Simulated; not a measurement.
# Charge state −1 of Ni_Si in SiC (F-43m), part 2 of 2

One charge state (−1) of a substitutional impurity in SiC (F-43m), run in a cell of 54 host atoms with 1 Si taken out and 1 Ni put in.

Plane-wave PAW DFT, r2SCAN; relaxation and single points of a defect supercell at fixed charge in a uniform background.

So far: The structure; Relaxing the atoms, r2SCAN.

### 3. Single point

Level of this step: plane-wave PAW DFT, r2SCAN; single point of a charged defect supercell on the structure relaxed with r2SCAN; PAW set soft_1.

This run also reports how far each state near the gap is spread, and the spin density at the nuclei.

qm1_M1.point/input.yaml reads:

```yaml
crystal:
  checkpoint: "../qm1_M1.relax.run"
  host: checkpoint
total_charge: -1
basis:
  ecutwfc: 500
  xc_grid: 2
hamiltonian:
  xc: r2scan
  pseudopotentials: { kind: paw, paw: { folder: soft_1 } }
kpoints:
  mp_grid: { grid: [2, 2, 2], shift: [0.5, 0.5, 0.5] }
magnetization:
  spin_polarized: true
  initial_magnetization: 1
  spin_locking: { lock_magnetization: hard }
scf:
  occupations: { method: fixed }
  max_iter: 60
output:
  forces: true
  eigenvalues: true
  charged_corrections:
    epsilon: 7.06
    static_epsilon: 10.43
    defect_position: [0.333333, 0.666667, 0.666667]
  eigenstates: { localisation: true }
  populations: true
  efg: {}
checkpoint:
  read: "../qm1_M1.relax.run"
  write: "../qm1_M1.point.run"
  compress: false
  write_wavefunctions: false
  write_every: 100000
```

On the command line:

```bash
$ dft run input.yaml --threads 4 --pin off --max-ram 7536MiB --backend cpu --events-out ev --progress --plain --runs-dir out
```

Numbers of over 12 decimals in the logs are rounded to 6 here.

Output:

```text
[...]
crystal.checkpoint: the structure is that of <dir>, a `relax` run, at its step 6: its result, under r2scan at a charge of -1 e; 54 atoms read, 0 with a starting moment; crystal.structure_sha256 for this input is
[...]
Crystal: 54 atoms, lattice volume = 558.142 Å³
Basis set: ecut = 500 eV, 14163 PW (Γ), exchange–correlation on 144×144×144 points (8 copies of the dense FFT grid, shifted against one another)
Bands: 170, of which v1, the nominal top of the filled ones, is band 116 counted from 1 (115 counted from 0)
Symmetry: 1 space group operations
[...]
k-points: 4 of 8 (time reversal used)
[...]
Stability of the state it starts from, as read at its close in the collinear treatment: not read, because the mixer in use, unlike msr1, does not test its closes by its own steps (another_mixer); its run was given moments
Starting moments: Σ|m| = 1 μB on 54 of 54 sites; this step starts from the density that it was given
[...]
SCF iter   2: F=-29257.352648 eV  HF=-29257.352648 eV  |F-HF|=4.35e-8  |Δ(HF+E_count)|=   2.35e-8  Δρ=8.83e-7 (↑5.93e-7 ↓8.83e-7)  dr2=4.16e-9  dr2_τ=5.25e-11  dr2_m=1.01e-9  M=1.000 μB ∫|m|=2.068 μB  ethr=2.93e-12  ⟨swp⟩=1.0  Hψ=3294  notcnv=0
SCF 1 converged in 2 iterations: F = -29257.352648 eV  dr2 = 4.16e-9
[...]
this state was not tested for a lower state beside it, because the mixer in use, unlike msr1, does not test its closes by its own steps (another_mixer; see scf.mixing.algorithm and scf.lower_state_search)
SCF converged after 2 iterations
Magnetization: 1.0000 μB (116.0000 up, 115.0000 down)
Absolute magnetization: 2.1830 μB (∫|ρ↑−ρ↓|, with the PAW one-centre terms)
[...]
Per-site moments (μB) at R_I (Å): [(-7.317236537676243e-5, 0.777322), (0.000639023, 0.779196), (-2.7996583515801434e-5, 0.777355), [... 51 left out ...]
Free energy (F): -29257.352648 eV
[...]
Internal energy: -29257.352648 eV  (E = F + TS)
E sigma→0 (E₀):  -29257.352648 eV
Fermi energy:    10.593711 (↑ 10.537276, ↓ 10.593711) eV
[...]
--- Forces (eV/Å), atoms counted from 1 ---
  atom   1  Si     0.00048616     0.00020574    -0.00023747
  atom   2  C      0.00096146    -0.00025826    -0.00059478
  [... 2 atoms left out ...]
  atom   5  Si     0.00026460    -0.00010122     0.00015752
  [... 7 atoms left out ...]
  atom  13  Si     0.00236721     0.00012604    -0.00173903
  [... 4 atoms left out ...]
  atom  18  C     -0.00029698    -0.00009917     0.00206328
  [... 2 atoms left out ...]
  atom  21  Si     0.00042046    -0.00051571     0.00081787
  [... 1 atom left out ...]
  atom  23  Si     0.00115568    -0.00000392     0.00116585
  [... 6 atoms left out ...]
  atom  30  C     -0.00135793    -0.00016870    -0.00041923
  atom  31  Si     0.00217074     0.00118168    -0.00064398
  [... 2 atoms left out ...]
  atom  34  C      0.00069523     0.00039926    -0.00131821
  atom  35  Ni     0.00130011     0.00118618     0.00044732
  atom  36  C     -0.00043244    -0.00225603    -0.00115123
  [... 18 atoms left out ...]
  max |Σ_I F_I| component: 1.69e-3 eV/Å
--- PAW observables at the nuclei: V_zz in 10²¹ V/m², potentials from the cell's mean, atoms counted from 1 ---
  [... 8 lines on atoms farther from the defect left out ...]
  atom   5  Si V_zz =    -1.296696   η = 0.0362   by run symmetry: allowed
            electrostatic potential = -1361.672789 V   contact ρ = 12850.912116 e/Å³   contact ρ_s (e/Å³): all electrons -0.193694, valence -0.189217
  [... 14 lines on atoms farther from the defect left out ...]
  atom  13  Si V_zz =    -1.270236   η = 0.1821   by run symmetry: allowed
[...]
atom  18  C  V_zz =    +0.339836   η = 0.2420   by run symmetry: allowed
[...]
atom  21  Si V_zz =    -1.298199   η = 0.0364   by run symmetry: allowed
[...]
atom  23  Si V_zz =    -1.284922   η = 0.0795   by run symmetry: allowed
[...]
atom  30  C  V_zz =    +0.700328   η = 0.0326   by run symmetry: allowed
[...]
atom  31  Si V_zz =    -1.272678   η = 0.0857   by run symmetry: allowed
[...]
atom  34  C  V_zz =    +0.338171   η = 0.2434   by run symmetry: allowed
[...]
atom  35  Ni V_zz =    +1.476947   η = 0.3748   by run symmetry: allowed
[...]
atom  36  C  V_zz =    +0.391109   η = 0.1749   by run symmetry: allowed
[...]
--- Charged-cell corrections in eV (Makov–Payne, q = -1.000 e, ε = 7.060 of the electrons, 10.430 with the ions) ---
[...]
E_corr1          = +0.357746  (monopole, q²α_M/2εL)
  F Makov-Payne    = n/a  (the rows are of the electrons' constant alone; dft place-levels tells what screens the charge)
[...]
--- Band table (eV; the first three rows and the last of 8) ---
[...]
[... further k-points left out ...]
--- Löwdin populations: 54 sites ---
  site symbol       q [e]    m [muB]
     0     Si      2.9597    -0.0005
     1      C      4.9783     0.0010
  [... 2 atoms left out ...]
     4     Si      2.9703    -0.0099
  [... 7 atoms left out ...]
    12     Si      2.9701     0.0014
  [... 4 atoms left out ...]
    17      C      4.9970     0.2087
  [... 2 atoms left out ...]
    20     Si      2.9702    -0.0099
  [... 1 atom left out ...]
    22     Si      2.9677    -0.0101
  [... 6 atoms left out ...]
    29      C      4.9748    -0.2784
    30     Si      2.9697     0.0043
  [... 2 atoms left out ...]
    33      C      4.9971     0.2088
    34     Ni     17.0485     0.5481
    35      C      4.9959     0.1680
  [... 18 atoms left out ...]
  spilling = 0.010142 (of n_electrons = 231.000000)
```

Run time: 64 s. Hardware: 4 threads of Arm Neoverse V1, shared host; peak memory 2.9 GiB; 4.1 min of CPU time.

From eigenstates.tsv, first k-point; energies on the run's zero. The participation number counts the atoms that a state is spread over, of 54; bands count from 0.

```tsv
spin	band	energy (eV)	occupation	participation	largest share on	share
down	109	8.700	1.00	32.8	Ni35	0.10
down	110	9.073	1.00	5.3	Ni35	0.42
down	111	9.112	1.00	5.6	Ni35	0.41
down	112	9.175	1.00	30.1	Ni35	0.10
down	113	9.207	1.00	32.2	Ni35	0.07
down	114	10.594	1.00	5.9	Ni35	0.33
down	115	11.255	0.00	4.6	Ni35	0.44
down	116	11.514	0.00	5.1	Ni35	0.40
down	117	12.403	0.00	48.3	Si15	0.03
down	118	12.428	0.00	47.4	Si41	0.03
down	119	12.430	0.00	47.8	Si9	0.03
up	110	8.925	1.00	9.3	Ni35	0.30
up	111	8.940	1.00	8.2	Ni35	0.32
up	112	9.145	1.00	34.8	C38	0.05
up	113	9.171	1.00	35.1	C38	0.04
up	114	10.205	1.00	6.3	Ni35	0.31
up	115	10.537	1.00	6.9	Ni35	0.27
up	116	11.180	0.00	5.5	Ni35	0.35
up	117	12.389	0.00	48.0	Si19	0.03
up	118	12.390	0.00	48.2	Si9	0.03
up	119	12.408	0.00	48.3	Si15	0.03
up	120	13.161	0.00	45.3	Si41	0.03
```

Under r2SCAN at the first k-point of a 2×2×2 shifted mesh, the highest filled state is spin down, spread over 6 of 54 atoms, and the lowest empty one, 0.59 eV above it, is spin up, spread over 5 of 54 atoms.

Valence electrons by atom (Löwdin), nearest atoms first, with the excess over far atoms of the same element, which can also hold differences between inequivalent host sites (the log counts sites from 0):

```tsv
atom	distance from the centre (Å)	electrons	excess
Ni35	0.01	17.049	-
C36	1.96	4.996	0.016
C18	1.96	4.997	0.018
C34	1.97	4.997	0.018
C30	1.98	4.975	-0.005
Si23	3.06	2.968	0.007
Si5	3.06	2.970	0.009
Si31	3.06	2.970	0.009
```

The largest moments in the atoms' spheres: Ni35 0.55, C30 -0.12, C34 0.09, C18 0.09, C36 0.07, C50 0.03 μB.

Isotropic hyperfine couplings from the contact spin densities (Fermi contact term with core polarisation, no dipolar part), the largest:

```tsv
atom	isotope	distance from the centre (Å)	contact spin density (e/Å³)	A (MHz)
C30	13C	1.98	-0.345	-57.4
C34	13C	1.97	0.265	44.2
C18	13C	1.96	0.265	44.2
C36	13C	1.96	0.217	36.1
C54	13C	4.74	0.169	28.1
C32	13C	4.74	0.169	28.1
Si29	29Si	3.08	0.213	-28.0
Si47	29Si	3.07	0.211	-27.8
Si25	29Si	3.07	0.211	-27.8
Si21	29Si	3.07	-0.194	25.5
```

From the caveats of place-levels on the r2SCAN run of this state at a 2×2×2 shifted mesh, each cut to its opening words:

- charge −1 (1 μB): its alignment with the host at atomic sites is doubtful: the mean over the far sites moves by +0.1049 eV from their farther parts to their nearer, more than [...]
- charge −1 (1 μB): flagged: stability check not made

### 4. Summary of results

```
charge                                                                 : −1
total moment                                                           : 1.00 μB, locked in the input
energy gained in the first finished relaxation of this state as set up : 2.01 eV, from the randomly displaced start
largest displacement from the ideal sites                              : 0.09 Å
neighbours of Ni35                                                     : C 1.97, C 1.97, C 1.97, C 1.97, Si 3.06, Si 3.06, Si 3.07, Si 3.07, Si 3.07, Si 3.07, Si 3.07, Si 3.07, Si 3.07, Si 3.07 Å
correction by place-levels, image charge and alignment (r2SCAN)        : 0.16 eV
move of Ni35 off its site                                              : 0.01 Å
highest filled state at the first k-point                              : spin down, spread over 6 of 54 atoms
lowest empty state at the first k-point                                : 0.59 eV above it, spin up, spread over 5 of 54 atoms
largest moment in an atom's sphere                                     : 0.55 μB on Ni35
largest contact hyperfine coupling                                     : -57 MHz (13C, C30)
```

What this shows: At charge −1 the cell relaxes by 2.01 eV from its start (a figure that depends in part on that start) in its first finished relaxation; after the last one (r2SCAN) atoms stand up to 0.09 Å from the ideal sites; at the first k-point the highest filled state is spread over 6 of 54 atoms and the lowest empty one lies 0.59 eV above it. place-levels (r2SCAN) holds charge −1 at 1 μB, and puts (0/−1) at 1.29 eV above the valence top, with a gap of 1.71 eV. The energy fell by 2.007 eV from the randomly displaced start; against the sites as typed, C30 ends farthest off, by 0.09 Å, once the mean shift is taken out. Against a neutral run at the same places, place-levels reads the difference in charge as narrow (1.30 Å where it is widest against the cell, wide from 1.31 Å); the carrier so read can be that of either run. Limits: r2SCAN makes the gap too small and tends to spread out bound carriers.

[Logs are printed without paths, hosts, clocks, repeated set-up lines and the standing remarks that a program may print on its own settings, such as how far it seeks lower states.]

[Hosts, paths, dates, database ids (printed as entryN), source tags and the programs' standing remarks are cut or masked in the printed files.]

[A defect's name tells the site on which it was built; relaxed atoms can leave that site.]

[For some hosts the program warned that the k-mesh of the response run may be too coarse for force constants and the static dielectric constant; such warnings are not shown here.]
